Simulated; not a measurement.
**SiC (P6_3mc): H_C, q = +2**

Wanted: the geometry of H_C at charge +2 in SiC (P6_3mc), and the states that it brings. We take a cell of 108 host atoms with 1 C taken out and 1 H put in.

Main program and level: unnamed code; plane-wave PAW DFT, r2SCAN and PBEsol; relaxation and single points of a defect supercell at fixed charge in a uniform background.

## (1) The structure

The cell holds 108 atoms: 54 Si, 53 C and 1 H. Cell: a = 9.236 Å, b = 9.236 Å, c = 15.108 Å, α = 90.0°, β = 90.0°, γ = 120.0°. It derives from SiC (space group P6_3mc). Nearest the centre at fractional (0.556, 0.444, 0.542): H59 at 0.00 Å, Si89 at 1.89 Å, Si53 at 1.89 Å, Si101 at 1.89 Å, Si51 at 1.89 Å, C23 at 3.08 Å, C47 at 3.08 Å, C11 at 3.08 Å. The cell carries charge +2.

Screening for the image-charge correction: ε∞ = (7.09, 7.09, 7.35), ε0 = (10.43, 10.43, 10.95), computed on the host (DFPT, PBEsol, on the r2SCAN cell), and a cell off the functional's own equilibrium shifts the ionic part.

The cell's shortest repeat is 9.2 Å.

The total moment is held at 1 μB.

## (2) Relaxation, r2SCAN

Each atom starts 0.05 Å or so off its site in a random direction: a symmetric start keeps its symmetry, and would miss off-centre moves and Jahn–Teller distortions. Forces are taken at one point at (¼, ¼, ¼). The cell holds 2 electrons fewer than the neutral one, with a uniform background that keeps it neutral on the whole. The electron count is odd, so at least one spin is unpaired; this run locks the moment at 1 μB.

File qp2_M1.relax/input.yaml:

```yaml
crystal:
  lattice:
    - [9.23599493, 0.0, 0.0]
    - [-4.61799746, 7.99860624, 0.0]
    - [0.0, 0.0, 15.1078644]
  atoms:
    - { symbol: Si, position: [0.11111111, 0.22222222, 0.8329854] }
    - { symbol: Si, position: [0.22222222, 0.11111111, 0.3329854] }
    - { symbol: Si, position: [0.22222222, 0.11111111, 0.66650102] }
[... 1 atom line left out ...]
    - { symbol: Si, position: [0.0, 0.0, 0.49972248] }
[... 3 atom lines left out ...]
    - { symbol: C, position: [0.11111111, 0.22222222, 0.70799668] }
[... 1 atom line left out ...]
    - { symbol: C, position: [0.22222222, 0.11111111, 0.54152848] }
[... 2 atom lines left out ...]
    - { symbol: Si, position: [0.22222222, 0.44444444, 0.3329854] }
    - { symbol: Si, position: [0.22222222, 0.44444444, 0.66650102] }
[... 1 atom line left out ...]
    - { symbol: Si, position: [0.0, 0.33333333, 0.49972248] }
[... 5 atom lines left out ...]
    - { symbol: C, position: [0.22222222, 0.44444444, 0.54152848] }
[... 5 atom lines left out ...]
    - { symbol: Si, position: [0.0, 0.66666667, 0.49972248] }
[... 2 atom lines left out ...]
    - { symbol: C, position: [0.0, 0.66666667, 0.37436694] }
[... 4 atom lines left out ...]
    - { symbol: Si, position: [0.44444444, 0.22222222, 0.8329854] }
    - { symbol: Si, position: [0.55555556, 0.11111111, 0.3329854] }
    - { symbol: Si, position: [0.55555556, 0.11111111, 0.66650102] }
[... 1 atom line left out ...]
    - { symbol: Si, position: [0.33333333, 0.0, 0.49972248] }
[... 2 atom lines left out ...]
    - { symbol: C, position: [0.33333333, 0.0, 0.37436694] }
    - { symbol: C, position: [0.44444444, 0.22222222, 0.70799668] }
[... 1 atom line left out ...]
    - { symbol: C, position: [0.55555556, 0.11111111, 0.54152848] }
[... 1 atom line left out ...]
    - { symbol: Si, position: [0.44444444, 0.55555556, 0.8329854] }
    - { symbol: Si, position: [0.55555556, 0.44444444, 0.3329854] }
    - { symbol: Si, position: [0.55555556, 0.44444444, 0.66650102] }
[... 1 atom line left out ...]
    - { symbol: Si, position: [0.33333333, 0.33333333, 0.49972248] }
[... 2 atom lines left out ...]
    - { symbol: C, position: [0.33333333, 0.33333333, 0.37436694] }
    - { symbol: C, position: [0.44444444, 0.55555556, 0.70799668] }
[... 1 atom line left out ...]
    - { symbol: H, position: [0.55555556, 0.44444444, 0.54152848] }
[... 2 atom lines left out ...]
    - { symbol: Si, position: [0.55555556, 0.77777778, 0.3329854] }
    - { symbol: Si, position: [0.55555556, 0.77777778, 0.66650102] }
[... 1 atom line left out ...]
    - { symbol: Si, position: [0.33333333, 0.66666667, 0.49972248] }
[... 2 atom lines left out ...]
    - { symbol: C, position: [0.33333333, 0.66666667, 0.37436694] }
[... 2 atom lines left out ...]
    - { symbol: C, position: [0.55555556, 0.77777778, 0.54152848] }
[... 5 atom lines left out ...]
    - { symbol: Si, position: [0.66666667, 0.0, 0.49972248] }
[... 3 atom lines left out ...]
    - { symbol: C, position: [0.77777778, 0.22222222, 0.70799668] }
[... 3 atom lines left out ...]
    - { symbol: Si, position: [0.77777778, 0.55555556, 0.8329854] }
    - { symbol: Si, position: [0.88888889, 0.44444444, 0.3329854] }
    - { symbol: Si, position: [0.88888889, 0.44444444, 0.66650102] }
[... 1 atom line left out ...]
    - { symbol: Si, position: [0.66666667, 0.33333333, 0.49972248] }
[... 2 atom lines left out ...]
    - { symbol: C, position: [0.66666667, 0.33333333, 0.37436694] }
    - { symbol: C, position: [0.77777778, 0.55555556, 0.70799668] }
[... 1 atom line left out ...]
    - { symbol: C, position: [0.88888889, 0.44444444, 0.54152848] }
[... 2 atom lines left out ...]
    - { symbol: Si, position: [0.88888889, 0.77777778, 0.3329854] }
    - { symbol: Si, position: [0.88888889, 0.77777778, 0.66650102] }
[... 1 atom line left out ...]
    - { symbol: Si, position: [0.66666667, 0.66666667, 0.49972248] }
[... 2 atom lines left out ...]
    - { symbol: C, position: [0.66666667, 0.66666667, 0.37436694] }
    - { symbol: C, position: [0.77777778, 0.88888889, 0.70799668] }
[... 1 atom line left out ...]
    - { symbol: C, position: [0.88888889, 0.77777778, 0.54152848] }
    - { symbol: C, position: [0.77777778, 0.88888889, 0.04152848] }
  host:
    repeats: [3, 3, 1]
    atoms:
      - { symbol: Si, position: [0.33333333, 0.66666667, 0.8329854] }
      - { symbol: Si, position: [0.66666667, 0.33333333, 0.3329854] }
      # ... 10 more atoms of the perfect host
total_charge: 2
basis:
  ecutwfc: 500
  xc_grid: 2
hamiltonian:
  xc: r2scan
  pseudopotentials: { kind: paw, paw: { folder: soft_1 } }
kpoints:
  mp_grid: { grid: [1, 1, 1], shift: [0.25, 0.25, 0.25] }
magnetization:
  spin_polarized: true
  initial_magnetization: 1
  spin_locking: { lock_magnetization: hard }
scf:
  occupations: { method: fixed }
  max_iter: 100
output:
  forces: true
  charged_corrections:
    epsilon: [7.09, 7.09, 7.35]
    static_epsilon: [10.43, 10.43, 10.95]
    defect_position: [0.555556, 0.444444, 0.541528]
relax:
  f_tol: 0.02
  max_steps: 80
  random_displacement: { amplitude: 0.05, seed: 4020 }
checkpoint:
  write: "../qp2_M1.relax.run"
  compress: false
  write_wavefunctions: true
  write_every: 100000
```

Launch:

```bash
$ dft run input.yaml --threads 4 --pin off --max-ram 15073MiB --backend cpu --events-out ev --progress --plain --runs-dir out
```

Numbers of over 12 decimals in the logs are rounded to 6 here.

What it wrote:

```text
[... repeated set-up lines and file paths are left out, and long positions are rounded to six places ...]
Warning: This run holds its total moment fixed (magnetization.spin_locking.lock_magnetization: hard) and mixes its density by anderson or broyden (scf.mixing.algorithm, typed or taken by auto). [...]
Engine: dft, aarch64-unknown-linux-gnu
Pseudopotentials: kind: paw
Pseudopotential: Si, paw, valence charge 4, recommended cutoff 500 eV (meta_gga), soft_1/Si.paw
Pseudopotential: C, paw, valence charge 4, recommended cutoff 500 eV (meta_gga), soft_1/C.paw
Pseudopotential: H, paw, valence charge 1, recommended cutoff 500 eV (meta_gga), soft_1/H.paw
Functional definition: r2SCAN
  parameter k0 = 0.174
  parameter k1 = 0.065
  parameter a1 = 4.9479
  exchange = r2scan_x(k0 = k0, k1 = k1, a1 = a1)
  correlation = r2scan_c
Crystal: 108 atoms, lattice volume = 1116.095 Å³
Basis set: ecut = 500 eV, 28399 PW (Γ), exchange–correlation on 144×144×240 points (8 copies of the dense FFT grid, shifted against one another)
Bands: 322, of which v1, the nominal top of the filled ones, is band 214 counted from 1 (213 counted from 0)
Symmetry: 1 space group operations
k-points: 1
Non-local potential: Si, projectors of the file, l = 0: 2, l = 1: 2, l = 2: 1
Non-local potential: C, projectors of the file, l = 0: 2, l = 1: 2, l = 2: 1
Non-local potential: H, projectors of the file, l = 0: 2, l = 1: 1
PAW form: soft (Blöchl's): semilocal exchange-correlation on the pseudo side does not see the compensation charge
PAW frozen core: Si, regenerated for the run's functional (the file was generated under x = pbe(κ = 0.804, μ = 0.219515), c = pbe(β = 0.066725))
PAW frozen core: C, regenerated for the run's functional (the file was generated under x = pbe(κ = 0.804, μ = 0.219515), c = pbe(β = 0.066725))
PAW one-centre angular grid: Si, 302 points (default); XC on 160 Gauss nodes
PAW one-centre angular grid: C, 302 points (default); XC on 219 of its mesh's 2255 points in the sphere
PAW one-centre angular grid: H, 302 points (default); XC on 160 Gauss nodes
Initial density: superposition of atomic densities (chi_scale 0.1, normalization cell)
Starting moments: Σ|m| = 1 μB on 108 of 108 sites
Initial wavefunctions: pseudopotential atomic-orbital guess
Functional: x = r2scan, c = r2scan; τ floored in thin density (d = 2e-4 eV/Å³)
SCF iter   1: F=—  HF=-47988.989568 eV  |F-HF|=—  |Δ(HF+E_count)|=         —  Δρ=7.32e-2 (↑7.26e-2 ↓7.32e-2)  dr2=3.07e2  dr2_τ=7.45e0  dr2_m=4.90e-2  M=1.000 μB ∫|m|=1.011 μB  β_m=1.20  ethr=3.10e-3  ⟨swp⟩=5.0  Hψ=2204  notcnv=0  defer=212
preconditioner: auto → Resta (q_TF=auto, 2.325 Å⁻¹)  ε∞=3.8  [insulator: Δε(μ)=0.113 eV  Ē_g=13.697 eV  n_scr=244 (ndim 8)  ℏωp=23.0 eV  f_vac=0.000  ε∞_Penn≈3.8]
spin=Collinear: Resta preconditioning applied to the charge; magnetization (m = ρ↑ − ρ↓) channel mixes plain (no charge-response kernel on spin).
SCF iter   2: F=—  HF=-47928.451461 eV  |F-HF|=—  |Δ(HF+E_count)|=    6.05e1  Δρ=4.19e-2 (↑4.19e-2 ↓4.19e-2)  dr2=9.77e1  dr2_τ=4.13e-1  dr2_m=3.14e-3  M=1.000 μB ∫|m|=1.098 μB  β_m=1.20  ethr=3.10e-3  ⟨swp⟩=3.0  Hψ=1103  notcnv=0  defer=212  κ⁻¹=1.0e0(r=1)
SCF iter   3: F=—  HF=-47910.362758 eV  |F-HF|=—  |Δ(HF+E_count)|=    1.81e1  Δρ=1.57e-2 (↑1.57e-2 ↓1.57e-2)  dr2=7.93e0  dr2_τ=3.54e-2  dr2_m=1.86e-3  M=1.000 μB ∫|m|=1.323 μB  β_m=1.20  ethr=3.10e-3  ⟨swp⟩=3.5  Hψ=1101  notcnv=0  defer=212  κ⁻¹=5.9e-2(r=2)
SCF iter   4: F=—  HF=-47911.037102 eV  |F-HF|=—  |Δ(HF+E_count)|=   6.74e-1  Δρ=1.08e-2 (↑1.07e-2 ↓1.08e-2)  dr2=3.21e0  dr2_τ=1.53e-2  dr2_m=4.19e-4  M=1.000 μB ∫|m|=1.288 μB  β_m=1.20  ethr=1.86e-3  ⟨swp⟩=2.5  Hψ=715  notcnv=0  defer=213  κ⁻¹=4.5e-3(r=3)
SCF iter   5: F=—  HF=-47911.567697 eV  |F-HF|=—  |Δ(HF+E_count)|=   5.31e-1  Δρ=1.95e-3 (↑1.95e-3 ↓1.75e-3)  dr2=2.63e-1  dr2_τ=7.75e-4  dr2_m=9.09e-4  M=1.000 μB ∫|m|=1.271 μB  β_m=1.20  ethr=7.52e-4  ⟨swp⟩=3.0  Hψ=771  notcnv=0  defer=213  κ⁻¹=1.1e-4(r=4)
SCF iter   6: F=—  HF=-47911.565762 eV  |F-HF|=—  |Δ(HF+E_count)|=   1.94e-3  Δρ=1.30e-3 (↑1.17e-3 ↓1.30e-3)  dr2=4.82e-2  dr2_τ=3.47e-4  dr2_m=3.23e-4  M=1.000 μB ∫|m|=1.228 μB  β_m=1.20  ethr=6.15e-5  ⟨swp⟩=3.5  Hψ=881  notcnv=0  defer=213  κ⁻¹=9.3e-5(r=5)
SCF iter   7: F=—  HF=-47911.573778 eV  |F-HF|=—  |Δ(HF+E_count)|=   8.02e-3  Δρ=4.75e-4 (↑4.67e-4 ↓4.75e-4)  dr2=5.97e-3  dr2_τ=4.44e-5  dr2_m=3.96e-5  M=1.000 μB ∫|m|=1.207 μB  β_m=1.20  ethr=1.13e-5  ⟨swp⟩=2.5  Hψ=769  notcnv=0  defer=213  κ⁻¹=1.0e-5(r=6)
SCF iter   8: F=—  HF=-47911.575081 eV  |F-HF|=—  |Δ(HF+E_count)|=   1.30e-3  Δρ=2.07e-4 (↑2.07e-4 ↓2.02e-4)  dr2=1.37e-3  dr2_τ=7.18e-6  dr2_m=1.64e-5  M=1.000 μB ∫|m|=1.210 μB  β_m=1.20  ethr=1.40e-6  ⟨swp⟩=3.0  Hψ=976  notcnv=0  defer=213  κ⁻¹=2.8e-6(r=7)
SCF iter   9: F=—  HF=-47911.575528 eV  |F-HF|=—  |Δ(HF+E_count)|=   4.46e-4  Δρ=7.42e-5 (↑7.18e-5 ↓7.42e-5)  dr2=2.03e-4  dr2_τ=9.77e-7  dr2_m=3.48e-6  M=1.000 μB ∫|m|=1.209 μB  β_m=1.20  ethr=3.21e-7  ⟨swp⟩=2.5  Hψ=817  notcnv=0  defer=213  κ⁻¹=9.4e-7(r=8)
SCF iter  10: F=—  HF=-47911.575605 eV  |F-HF|=—  |Δ(HF+E_count)|=   7.74e-5  Δρ=3.05e-5 (↑3.05e-5 ↓2.88e-5)  dr2=3.95e-5  dr2_τ=1.77e-7  dr2_m=1.61e-6  M=1.000 μB ∫|m|=1.207 μB  β_m=1.20  ethr=4.75e-8  ⟨swp⟩=2.5  Hψ=868  notcnv=0  defer=213  κ⁻¹=3.3e-7(r=8)
SCF iter  11: F=—  HF=-47911.575614 eV  |F-HF|=—  |Δ(HF+E_count)|=   8.55e-6  Δρ=1.69e-5 (↑1.69e-5 ↓1.57e-5)  dr2=1.28e-5  dr2_τ=3.67e-8  dr2_m=1.80e-7  M=1.000 μB ∫|m|=1.207 μB  β_m=1.20  ethr=2.34e-9  ⟨swp⟩=4.5  Hψ=1879  notcnv=0  κ⁻¹=1.5e-6(r=8)
SCF iter  12: F=—  HF=-47911.575615 eV  |F-HF|=—  |Δ(HF+E_count)|=   9.07e-7  Δρ=9.07e-6 (↑8.43e-6 ↓9.07e-6)  dr2=2.93e-6  dr2_τ=1.36e-8  dr2_m=1.27e-7  M=1.000 μB ∫|m|=1.207 μB  β_m=1.20  ethr=2.34e-9  ⟨swp⟩=4.5  Hψ=1826  notcnv=0  κ⁻¹=4.8e-7(r=8)
SCF iter  13: F=-47911.575616 eV  HF=-47911.575616 eV  |F-HF|=1.92e-7  |Δ(HF+E_count)|=   1.48e-6  Δρ=6.25e-6 (↑6.25e-6 ↓4.85e-6)  dr2=1.43e-6  dr2_τ=4.21e-9  dr2_m=4.15e-8  M=1.000 μB ∫|m|=1.207 μB  ethr=6.86e-10  ⟨swp⟩=4.0  Hψ=1668  notcnv=0
SCF 1 converged in 13 iterations: F = -47911.575616 eV  dr2 = 1.43e-6
  greatest PAW one-centre occupation: 0.671 electrons in one spin orbital (limit 2), on the C atom at site 91 (counted from 0), in its partial waves of l = 0
relax step   1: F+E_penalty+E_count = -47911.57561600 eV  Δ(F+E_penalty+E_count) = +0.000e0 eV  max|allowed force component| = 3.192e0 eV/Å  Δτ_max = 0.0000 Å  (13 SCF iters, dr2 threshold 1.00e-5 eV, accepted)
[... the SCF cycles and remarks between the steps are left out from here to the last step ...]
[...]
SCF iter   3: F=—  HF=-47916.644418 eV  |F-HF|=—  |Δ(HF+E_count)|=   1.73e-5  Δρ=4.60e-5 (↑4.49e-5 ↓4.60e-5)  dr2=7.88e-5  dr2_τ=1.65e-7  dr2_m=4.43e-8  M=1.000 μB ∫|m|=1.158 μB  β_m=1.20  ethr=6.16e-8  ⟨swp⟩=2.0  Hψ=756  notcnv=0  defer=203  κ⁻¹=2.2e-1(r=2)
SCF iter   4: F=—  HF=-47916.643955 eV  |F-HF|=—  |Δ(HF+E_count)|=   4.63e-4  Δρ=1.77e-5 (↑1.23e-5 ↓1.77e-5)  dr2=8.66e-6  dr2_τ=2.44e-8  dr2_m=4.58e-7  M=1.000 μB ∫|m|=1.158 μB  β_m=1.20  ethr=1.85e-8  ⟨swp⟩=2.0  Hψ=756  notcnv=0  defer=202  κ⁻¹=3.0e-2(r=3)
SCF iter   5: F=—  HF=-47916.643961 eV  |F-HF|=—  |Δ(HF+E_count)|=   6.61e-6  Δρ=6.76e-6 (↑6.76e-6 ↓6.71e-6)  dr2=2.48e-6  dr2_τ=5.36e-9  dr2_m=4.25e-8  M=1.000 μB ∫|m|=1.158 μB  β_m=1.20  ethr=2.03e-9  ⟨swp⟩=3.0  Hψ=1031  notcnv=0  defer=202  κ⁻¹=2.4e-3(r=4)
SCF iter   6: F=—  HF=-47916.643962 eV  |F-HF|=—  |Δ(HF+E_count)|=   1.77e-7  Δρ=2.80e-6 (↑2.66e-6 ↓2.80e-6)  dr2=2.78e-7  dr2_τ=1.38e-9  dr2_m=7.83e-9  M=1.000 μB ∫|m|=1.158 μB  β_m=1.20  ethr=5.80e-10  ⟨swp⟩=2.5  Hψ=867  notcnv=0  defer=202  κ⁻¹=6.5e-4(r=5)
SCF iter   7: F=—  HF=-47916.643962 eV  |F-HF|=—  |Δ(HF+E_count)|=   1.06e-7  Δρ=1.54e-6 (↑1.47e-6 ↓1.54e-6)  dr2=7.60e-8  dr2_τ=4.20e-10  dr2_m=2.33e-9  M=1.000 μB ∫|m|=1.158 μB  β_m=1.20  ethr=2.34e-11  ⟨swp⟩=4.5  Hψ=1818  notcnv=0  κ⁻¹=1.8e-4(r=6)
SCF iter   8: F=-47916.643962 eV  HF=-47916.643962 eV  |F-HF|=7.92e-9  |Δ(HF+E_count)|=   4.37e-8  Δρ=7.18e-7 (↑7.18e-7 ↓6.87e-7)  dr2=1.56e-8  dr2_τ=1.25e-10  dr2_m=3.15e-10  M=1.000 μB ∫|m|=1.158 μB  ethr=1.78e-11  ⟨swp⟩=4.0  Hψ=1718  notcnv=0
SCF 8 converged in 8 iterations: F = -47916.643962 eV  dr2 = 1.56e-8
relax step   8: F+E_penalty+E_count = -47916.64396175 eV  Δ(F+E_penalty+E_count) = -4.701e-4 eV  max|allowed force component| = 1.894e-2 eV/Å  Δτ_max = 0.0109 Å  (8 SCF iters, accepted)
NSCF: frozen V_eff on 1 k-points
the band table was solved once a step of the walk had ended and its energy, with any forces and stress, was formed, with the checks that follow a solve (3463 applications of the Hamiltonian). They found nothing against the state; [...]
iter 1 solved again at ethr=3.63e-12 eV; its pass at ethr=3.10e-3 eV (dr2=1.55e-8 eV) is discarded
SCF iter   1: F=—  HF=-47916.643962 eV  |F-HF|=—  |Δ(HF+E_count)|=         —  Δρ=7.18e-7 (↑7.18e-7 ↓6.86e-7)  dr2=1.55e-8  dr2_τ=1.25e-10  dr2_m=3.16e-10  M=1.000 μB ∫|m|=1.158 μB  β_m=1.20  ethr=3.63e-12  ⟨swp⟩=1.0  Hψ=1792  notcnv=0
SCF iter   2: F=-47916.643962 eV  HF=-47916.643962 eV  |F-HF|=5.01e-9  |Δ(HF+E_count)|=   5.58e-9  Δρ=5.12e-7 (↑5.12e-7 ↓5.12e-7)  dr2=8.62e-9  dr2_τ=5.43e-11  dr2_m=2.12e-11  M=1.000 μB ∫|m|=1.158 μB  ethr=3.63e-12  ⟨swp⟩=3.0  Hψ=1290  notcnv=0
SCF 9 converged in 2 iterations: F = -47916.643962 eV  dr2 = 8.62e-9
NSCF: frozen V_eff on 1 k-points
the band table was solved once a step of the walk had ended and its energy, with any forces and stress, was formed, with the checks that follow a solve (2096 applications of the Hamiltonian). They found nothing against the state; [...]
SCF converged after 2 iterations
Stability not checked: this state was not tested for a lower state beside it, because the mixer in use, unlike msr1, does not test its closes by its own steps (another_mixer; see scf.mixing.algorithm and scf.lower_state_search)
Magnetization: 1.0000 μB (214.0000 up, 213.0000 down)
Absolute magnetization: 1.1624 μB (∫|ρ↑−ρ↓|, with the PAW one-centre terms)
Spin contamination: 0.0092 ħ² per cell (⟨S²⟩ above its minimum at these occupations)
Per-site moments (μB) at R_I (Å): [(-1.3962426829150215e-5, 0.773985), (0.0014941, 0.772008), (0.000833229, 0.772204), [... 105 left out ...]
Free energy (F): -47916.643962 eV
Harris-Foulkes:  -47916.643962 eV  (|F-HF|=5.01e-9)
Internal energy: -47916.643962 eV  (E = F + TS)
E sigma→0 (E₀):  -47916.643962 eV
Fermi energy:    9.835406 (↑ 9.835406, ↓ 9.053622) eV
--- Per-component energies (eV) ---
  E_band       = 1319.108004
  E_kinetic    = 7100.187297
  E_local      = -5243.597634  (includes V_loc(G=0)·N_el)
  E_nonlocal   = 2352.654057
  E_hartree    = 1796.713915
  E_xc         = -5418.033091
  E_vxc        = -6279.577899  (∫ρ·V_xc dr)
  E_paw        = -33371.493491  (= ΣΔE_a)
  E_vpaw       = -495.801903  (= ΣTr[D̂ρ^β])
  E_aug_tail   = 0.000727  (compensation charges beyond the density's cutoff)
  E_vtau       = 291.815380  (kinetic-family band-sum trace: ∫τ·v_τ [+ j·A + Jᵃ·Aᵃ] dr)
  E_ewald      = -15127.635339
  E_core_change = -5.440403  (= ΣΔE_core)
  E_smearing   = -0.000000  (= −TS)
  E_closure    = -0.000000  (closes the sum)
  E_deformation_potential = 35.998844  (in the stress; not in F)
  Σ components = -47916.643962   (vs F -47916.643962, Δ=0.00e0)
--- Forces (eV/Å), atoms counted from 1 ---
  atom   1  Si     0.00013546    -0.00087534    -0.00016704
  atom   2  Si    -0.00015961    -0.00328510    -0.00185819
  [... 8 atoms left out ...]
  atom  11  C      0.00144941     0.00971906    -0.00029891
  [... 11 atoms left out ...]
  atom  23  C      0.01104806     0.00136698     0.00111439
  [... 23 atoms left out ...]
  atom  47  C      0.01275082    -0.00859665    -0.00315849
  [... 3 atoms left out ...]
  atom  51  Si     0.00136144    -0.00194190     0.00680017
  [... 1 atom left out ...]
  atom  53  Si    -0.00460428    -0.00934520    -0.00864773
  [... 5 atoms left out ...]
  atom  59  H     -0.00222555    -0.01224855     0.00399079
  [... 11 atoms left out ...]
  atom  71  C     -0.00313080     0.00795294    -0.00130689
  [... 17 atoms left out ...]
  atom  89  Si    -0.01680154    -0.01021110     0.00208668
  [... 11 atoms left out ...]
  atom 101  Si    -0.00096335     0.01889022     0.00191679
  [... 5 atoms left out ...]
  atom 107  C      0.00178717     0.00034239    -0.00097052
  [... 1 atom left out ...]
  max |Σ_I F_I| component: 6.93e-2 eV/Å
--- Charged-cell corrections in eV (Makov–Payne, q = +2.000 e, ε = [10.430, 10.430, 10.950]) ---
  F (periodic)     = -47916.643962  (uncorrected; the corrections below are reported, never added to it)
  E_corr1          = +0.666091  (monopole, q²α_M/2ε̄L, of the cell on which ε is isotropic)
  F Makov-Payne    = -47915.977871  (F + E_corr1; no measured alignment; for a localised charge, not one spread in a band: unchecked)
  no potential alignment in this run, which stands beside a crystal: run the host's input off dft write-host-input, and read the two finished runs by dft place-levels (neither reads a slab, a wire or a sheet, whose cell leaves a vacuum)
--- Band table (eV) ---
  k-point 0 ↑: bands = ["-6.5377", "-6.1958", "-6.0747", "-6.0196", [... 314 left out ...] "18.0321", "18.0607", "18.1058", "18.1106"]
  k-point 0 ↓: bands = ["-6.5200", "-6.1890", "-6.0645", "-5.9972", [... 314 left out ...] "18.0419", "18.0775", "18.1173", "18.1254"]
--- Relaxed structure (8 steps of the walk, 7 accepted, 0 SCFs on fresh bases) ---
  F+E_penalty+E_count = -47916.64396175 eV   max|allowed force component| = 1.894e-2 eV/Å
  atoms:
    - { symbol: Si, position: [0.109868, 0.220219, 0.833705] }
    - { symbol: Si, position: [0.220606, 0.109110, 0.331745] }
    [... 8 atoms left out ...]
    - { symbol: C, position: [0.219243, 0.106267, 0.542351] }
    [... 11 atoms left out ...]
    - { symbol: C, position: [0.223244, 0.444590, 0.542207] }
    [... 23 atoms left out ...]
    - { symbol: C, position: [0.551929, 0.108615, 0.542535] }
    [... 3 atoms left out ...]
    - { symbol: Si, position: [0.552811, 0.441360, 0.682560] }
    [... 1 atom left out ...]
    - { symbol: Si, position: [0.312841, 0.318042, 0.497131] }
    [... 5 atoms left out ...]
    - { symbol: H, position: [0.602280, 0.507244, 0.536809] }
    [... 11 atoms left out ...]
    - { symbol: C, position: [0.554663, 0.778007, 0.541957] }
    [... 17 atoms left out ...]
    - { symbol: Si, position: [0.674379, 0.318520, 0.495074] }
    [... 11 atoms left out ...]
    - { symbol: Si, position: [0.679626, 0.687236, 0.496935] }
    [... 5 atoms left out ...]
    - { symbol: C, position: [0.893144, 0.782029, 0.541779] }
    [... 1 atom left out ...]
```

The job ended after 9.3 min (4 threads of Arm Neoverse V2, shared host; peak memory 5.2 GiB; 37 min of CPU time).

(Continued in part 2 of 2.)

[Logs are printed without paths, hosts, clocks, repeated set-up lines and the standing remarks that a program may print on its own settings, such as how far it seeks lower states.]

[Hosts, paths, dates, database ids (printed as entryN), source tags and the programs' standing remarks are cut or masked in the printed files.]

[A defect's name tells the site on which it was built; relaxed atoms can leave that site.]

[For some hosts the program warned that the k-mesh of the response run may be too coarse for force constants and the static dielectric constant; such warnings are not shown here.]
